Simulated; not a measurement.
# TiH (Fm-3m): Grüneisen parameters

Aim: how the phonons of TiH (Fm-3m) shift with volume, and the thermal expansion that follows.

Method: DFT LDA, scalar-relativistic, plane waves, PAW.

Most raw output is cut from this account.

## 1. The structure

It takes space group Fm-3m (No. 225, cubic). The conventional cell has a = 4.103 Å, b = 4.103 Å, c = 4.103 Å, α = 90.00°, β = 90.00°, γ = 90.00°. Ti has 6 H at 2.05 Å nearest. Nearest to H lie 6 Ti at 2.05 Å. Farther neighbours are not listed.

## 2. Phonons on a q mesh

The cell comes from relaxations at this level that are not shown. Stability and thermal properties need the whole zone. Linear response on a 4×4×4 q mesh gives force constants as far as a supercell of that size would.

The input, input.yaml:

```yaml
crystal:
  lattice:
    - [0.0, 2.051566442, 2.051566442]
    - [2.051566442, 0.0, 2.051566442]
    - [2.051566442, 2.051566442, 0.0]
  atoms:
    - { symbol: Ti, position: [0.0, 0.0, 0.0] }
    - { symbol: H, position: [0.5, 0.5, 0.5] }
kpoints:
  mp_grid: { grid: [16, 16, 16] }
hamiltonian:
  xc: lda
scf:
  occupations: { method: methfessel_paxton, width: 0.15 }
output:
  eigenvalues: true
phonons:
  method: dfpt
  qmesh: [4, 4, 4]
  temperatures: { t_max: 1000, t_step: 50 }
  qpath:
    path:
      - [[0.0, 0.0, 0.0], [0.5, 0.0, 0.5], [0.625, 0.25, 0.625]]
      - [[0.375, 0.375, 0.75], [0.0, 0.0, 0.0], [0.5, 0.5, 0.5], [0.5, 0.25, 0.75], [0.5, 0.0, 0.5]]
    npoints: 10
```

Started as:

```bash
$ dft run input.yaml --threads 4 --pin off --max-ram 7168MiB --backend cpu --events-out ev --progress --plain --runs-dir out
```

Wall time 1.9 min (4 threads of Arm Neoverse V2, shared host); peak memory 2.2 GiB; 6.9 min of CPU time.

This step gave:

| Item | Value |
| --- | --- |
| volume per atom | 8.635 Å³ |
| gap on the k-mesh | 0 eV |
| sum-rule residual before enforcement | 2.70e-6 eV/Å² |
| lowest frequency on the path | -76.65 cm⁻¹ |
| point group | m-3m |
| highest frequency on the path or at a solved wavevector | 989.5 cm⁻¹ |
| highest optical mode at the zone centre (no LO-TO term) | 956.1 cm⁻¹ |
| lowest optical zone-centre mode | 956.1 cm⁻¹ |
| lowest mode on the q mesh (acoustic modes at Γ apart) | 56.44 cm⁻¹ |

Frequencies (cm⁻¹) solved at each irreducible wavevector; negative means imaginary. Frequencies by wavevector, by row:

```tsv
q in reciprocal lattice units	star	mode 1	mode 2	mode 3	mode 4	mode 5	mode 6
0 0 0	1	0	0	0	956.1	956.1	956.1
0 0 0.25	8	56.4	56.4	206.7	941.4	960.8	960.8
0 0 -0.5	4	159	159	321.7	899.5	970.5	970.5
0 0.25 0.25	6	128.1	128.1	145.2	940.4	940.4	988.8
0 0.25 -0.5	24	157	176.2	268.9	943.5	956.7	971
0 0.25 -0.25	12	71.5	173.9	264.6	925.8	967.3	975.7
0 -0.5 -0.5	3	216.1	216.1	230.3	951.7	951.7	966.2
0.25 -0.5 -0.25	6	197.3	212.7	212.7	941	941	989.5
```

Symmetry leaves 8 wavevectors to solve. The lowest mode among them, the acoustic zeros apart, lies at q = (0, 0, 0.25) and is real, 56.4 cm⁻¹. Between them the interpolated path dips to 77i cm⁻¹.

## 3. Relaxing at another volume, volume ratio 0.97

The volume is scaled by 0.97 and held; symmetry leaves nothing to relax, so this is a single point. The modes can then be followed against volume.

input.yaml, the sections that differ from step 2:

```yaml
crystal:
  lattice:
    - [0.0, 2.0308421318, 2.0308421318]
    - [2.0308421318, 0.0, 2.0308421318]
    - [2.0308421318, 2.0308421318, 0.0]
  atoms:
    - { symbol: Ti, position: [0.0, 0.0, 0.0] }
    - { symbol: H, position: [0.5, 0.5, 0.5] }
output:
  forces: true
  stress: true
  eigenvalues: true
  write_density: true
  write_potential: true
  elf: true
  volumetric_format: npy
# kpoints, hamiltonian, scf: as in step 2
# phonons: removed
```

The job ended after 0.59 s (4 threads; peak memory 0.3 GiB).

This step gave:

```
pressure        : 5.178 GPa
volume per atom : 8.376 Å³
```

Valence density in the ac plane of the conventional cell at fractional y = 0.000, with atoms of Ti and H within 0.2 Å of it. It is the smooth field of the valence electrons, not physical close to the nuclei.

Ten even steps from '_' (0.22 × 1e0 e/Å³) to '@' (9.94 × 1e0 e/Å³), each cell a mean:
```
@@**::__________________--##
==::____________________..--
____________________________
____________________________
____________::::..__________
__________::**##++..________
..________==@@@@##::________
__________--##@@**::________
__________..--==::__________
____________________________
____________________________
::..______________________::
##++..__________________::**
@@##::________..________==@@
```
Columns run along a (4.1 Å), rows up along c (4.1 Å), edges of the conventional cell, whose origin can differ from the input's. Atoms in or near the plane, at fractional coordinates: Ti at (0.00, 0.00), Ti at (0.50, 0.50), H at (0.50, 0.00), H at (0.00, 0.50).

Electrostatic potential energy in the ac plane of the conventional cell at fractional y = 0.000, with atoms of Ti and H within 0.2 Å of it. With pseudopotentials it is smooth inside the atoms' cores, unlike the true potential.

Ten even steps from '0' (-25 eV) to '9' (14 eV), each cell a mean:
```
00269942698410
12489998999631
45799999999864
89999866789998
99997422368999
58995200137996
05984100026982
26984100026994
89996311248999
99998644579999
67899988999986
23689999999742
01379965899520
00269820598410
```
Columns run along a (4.1 Å; values clipped at the 3rd and 97th percentile), rows up along c (4.1 Å), edges of the conventional cell, whose origin can differ from the input's. Atoms in or near the plane, at fractional coordinates: Ti at (0.00, 0.00), Ti at (0.50, 0.50), H at (0.50, 0.00), H at (0.00, 0.50).

ELF in the ac plane of the conventional cell at fractional y = 0.000, with atoms of Ti and H within 0.2 Å of it. It is the smooth field of the valence electrons, not physical close to the nuclei.

Ten even steps from '_' (0.11) to '@' (0.99), each cell a mean:
```
..====__..##@@@@%%==__..==--
====::__..==####**--__..====
....____..............__....
____....____________....____
++==::..__::====--::__..--==
@@%%==__..====--==--__..**%%
@@@@++__..==..__--==__..##@@
@@%%==__..==--..====__..##@@
##**--__..========::__..==##
........__........____......
______....________....______
==--::__..--==++==::..__::==
--==--__..**%%@@%%==__..====
__--==__..##@@@@@@++__..==..
```
Columns run along a (4.1 Å), rows up along c (4.1 Å), edges of the conventional cell, whose origin can differ from the input's. Atoms in or near the plane, at fractional coordinates: Ti at (0.00, 0.00), Ti at (0.50, 0.50), H at (0.50, 0.00), H at (0.00, 0.50).

## 4. Phonons at the other volume, volume ratio 0.97

The phonons are repeated at this volume on the same k and q meshes.

input.yaml, the sections that differ from step 3:

```yaml
output:
  eigenvalues: true
phonons:
  method: dfpt
  qmesh: [4, 4, 4]
  temperatures: { t_max: 1000, t_step: 50 }
  qpath:
    path:
      - [[0.0, 0.0, 0.0], [0.5, 0.0, 0.5], [0.625, 0.25, 0.625]]
      - [[0.375, 0.375, 0.75], [0.0, 0.0, 0.0], [0.5, 0.5, 0.5], [0.5, 0.25, 0.75], [0.5, 0.0, 0.5]]
    npoints: 10
# crystal, kpoints, hamiltonian, scf: as in step 3
```

The job ended after 1.8 min (4 threads; peak memory 2.2 GiB).

This step gave:

| Property | Result |
| --- | --- |
| sum-rule residual before enforcement | 9.53e-6 eV/Å² |
| lowest frequency on the path | -80.96 cm⁻¹ |
| highest frequency on the path or at a solved wavevector | 1039 cm⁻¹ |
| highest optical mode at the zone centre (no LO-TO term) | 1005 cm⁻¹ |
| lowest optical zone-centre mode | 1005 cm⁻¹ |
| lowest mode on the q mesh (acoustic modes at Γ apart) | 56.43 cm⁻¹ |

Frequencies (cm⁻¹) solved at each irreducible wavevector; negative means imaginary. Frequencies by wavevector, by row:

```tsv
q in reciprocal lattice units	star	mode 1	mode 2	mode 3	mode 4	mode 5	mode 6
0 0 0	1	0	0	0	1005	1005	1005
0 0 0.25	8	56.4	56.4	217.3	991.1	1010	1010
0 0 -0.5	4	163.8	163.8	337.8	952.5	1019	1019
0 0.25 0.25	6	129.7	129.7	156	989.8	989.8	1038
0 0.25 -0.5	24	163.4	182.3	282.9	994.5	1006	1020
0 0.25 -0.25	12	68.9	180.4	279	975.6	1018	1025
0 -0.5 -0.5	3	224.2	224.2	242.4	1000	1000	1018
0.25 -0.5 -0.25	6	204.7	225.2	225.2	992.5	992.5	1039
```

The highest optical mode at the zone centre (no LO-TO term) is 1004.7 cm⁻¹, +48.6 cm⁻¹ against the base run.

## 5. Relaxing at another volume, volume ratio 1.03

The volume is scaled by 1.03 and held; symmetry leaves nothing to relax, so this is a single point. The modes can then be followed against volume.

input.yaml, the sections that differ from step 4:

```yaml
crystal:
  lattice:
    - [0.0, 2.0718803022, 2.0718803022]
    - [2.0718803022, 0.0, 2.0718803022]
    - [2.0718803022, 2.0718803022, 0.0]
  atoms:
    - { symbol: Ti, position: [0.0, 0.0, 0.0] }
    - { symbol: H, position: [0.5, 0.5, 0.5] }
output:
  forces: true
  stress: true
  eigenvalues: true
# kpoints, hamiltonian, scf: as in step 4
# phonons: removed
```

The job ended after 0.48 s (4 threads; peak memory 0.3 GiB; 1.4 s of CPU time).

This step gave:

* pressure: -4.490 GPa
* volume per atom: 8.894 Å³

The run ends at a pressure of -4.49 GPa.

## 6. Phonons at the other volume, volume ratio 1.03

input.yaml, the sections that differ from step 5:

```yaml
output:
  eigenvalues: true
phonons:
  method: dfpt
  qmesh: [4, 4, 4]
  temperatures: { t_max: 1000, t_step: 50 }
  qpath:
    path:
      - [[0.0, 0.0, 0.0], [0.5, 0.0, 0.5], [0.625, 0.25, 0.625]]
      - [[0.375, 0.375, 0.75], [0.0, 0.0, 0.0], [0.5, 0.5, 0.5], [0.5, 0.25, 0.75], [0.5, 0.0, 0.5]]
    npoints: 10
# crystal, kpoints, hamiltonian, scf: as in step 5
```

Run time: 1.8 min. Hardware: 4 threads; peak memory 2.2 GiB.

Numbers from this step:

* sum-rule residual before enforcement: 5.21e-6 eV/Å²
* lowest frequency on the path: -74.09 cm⁻¹
* highest frequency on the path or at a solved wavevector: 942.3 cm⁻¹
* highest optical mode at the zone centre (no LO-TO term): 909.3 cm⁻¹
* lowest optical zone-centre mode: 909.3 cm⁻¹
* lowest mode on the q mesh (acoustic modes at Γ apart): 55.11 cm⁻¹

The highest optical mode at the zone centre (no LO-TO term) is 909.3 cm⁻¹, -46.8 cm⁻¹ against the base run.

## 7. Grüneisen parameters

The Grüneisen parameter of a mode is minus the logarithmic change of its frequency with volume, −d ln ω / d ln V; weighted by heat capacity it gives the expansion.

Numbers from this step:

- bulk modulus: 161.1 GPa

Phonon branches along the path, in cm⁻¹:

```tsv
point	branch 1	branch 2	branch 3	branch 4	branch 5	branch 6
Γ	0	0	0	956	956	956
halfway	128	128	145	940	940	989
X	216	216	230	952	952	966
halfway	207	221	226	953	957	961
U	179	215	238	948	960	966
jump to K	179	215	238	948	960	966
halfway	-61	134	228	929	963	974
Γ	0	0	0	956	956	956
halfway	56	56	207	941	961	961
L	159	159	322	900	971	971
halfway	154	172	285	931	963	973
W	197	213	213	941	941	990
halfway	207	215	222	944	957	971
X	216	216	230	952	952	966
```

The same for volume x 0.97:

```tsv
point	branch 1	branch 2	branch 3	branch 4	branch 5	branch 6
Γ	0	0	0	1005	1005	1005
X	224	224	242	1000	1000	1018
U	186	227	250	1000	1009	1016
K	186	227	250	1000	1009	1016
Γ	0	0	0	1005	1005	1005
L	164	164	338	952	1019	1019
W	205	225	225	992	992	1039
X	224	224	242	1000	1000	1018
```

The same for volume x 1.03:

```tsv
point	branch 1	branch 2	branch 3	branch 4	branch 5	branch 6
Γ	0	0	0	909	909	909
X	208	208	218	905	905	916
U	171	203	227	899	912	918
K	171	203	227	899	912	918
Γ	0	0	0	909	909	909
L	154	154	306	848	924	924
W	190	200	200	891	891	942
X	208	208	218	905	905	916
```

## 8. Outcome

```yaml
bulk_modulus: 161 GPa
```

In words: No expansion is given, because modes are imaginary at one volume or more. The highest optical mode at Γ goes from 1005 to 909 cm⁻¹ as the cell grows, a Grüneisen parameter of 1.66. Branches are matched by rank, so values near crossings are rough. With no gap, or one that is small against the smearing, the frequencies hang on the k mesh and the smearing, most of all near Kohn anomalies. The phonon runs are without spin polarisation, although the cell has an odd electron count.

[Logs are printed without paths, hosts, clocks, repeated set-up lines and the standing remarks that a program may print on its own settings, such as how far it seeks lower states.]

[Hosts, paths, dates, database ids (printed as entryN), source tags and the programs' standing remarks are cut or masked in the printed files.]
